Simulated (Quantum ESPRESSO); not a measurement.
# Calculated records

Some values are withheld and marked by numbers in brackets.

La2O3 (P-3m1): cell and dielectric tensors by ph.x. Symmetry: P-3m1, No. 164, trigonal system. Conventional cell: a = 3.910 Å, b = 3.910 Å, c = 6.046 Å, α = 90.00°, β = 90.00°, γ = 120.00°. Nearest to La lie 7 O at 2.35 to 2.70 Å. O has 4 La at 2.35 to 2.42 Å nearest. O has 6 La at 2.70 Å nearest. Farther neighbours and most contacts between anions are not listed. The calculation used Quantum ESPRESSO plane-wave DFT, PBEsol, GBRV 1.5 PBEsol potentials; DFPT dielectric tensors, Born charges and zone-centre modes of the host (and 1 further level or step) in Quantum ESPRESSO 7.5, with pp set GBRV 1.5 PBEsol, k points 8x8x4 Gamma-centred, cutoff 544.228 eV, 24 bands, potential files La: la_pbesol_v1.uspp.F.UPF, O: o_pbesol_v1.2.uspp.F.UPF, valence La: 11.0, O: 6.0 e, potential kinds La: us, O: us, cell from relaxed with Quantum ESPRESSO at this level in an earlier run in one of its runs. The electronic dielectric constant, mean is [1]. The static dielectric constant, mean is [2]. The lowest optical mode is 104 cm⁻¹. The highest optical mode without the long-range field is 439 cm⁻¹. It took 2 runs, 17 min in all on 4 MPI ranks of Arm Neoverse V1, shared host (the runs of this entry).

Fill in the bracketed values.

[1] electronic dielectric constant, mean (La2O3 (P-3m1)): 4.85. The electrons alone screen by 4.85 on average and the ions raise this to 26.04, so the ions give 81 % of the static constant.
[2] static dielectric constant, mean (La2O3 (P-3m1)): 26.04. The electrons alone screen by 4.85 on average and the ions raise this to 26.04, so the ions give 81 % of the static constant.

[Hosts, paths, dates, database ids (printed as entryN), source tags and the programs' standing remarks are cut or masked in the printed files.]
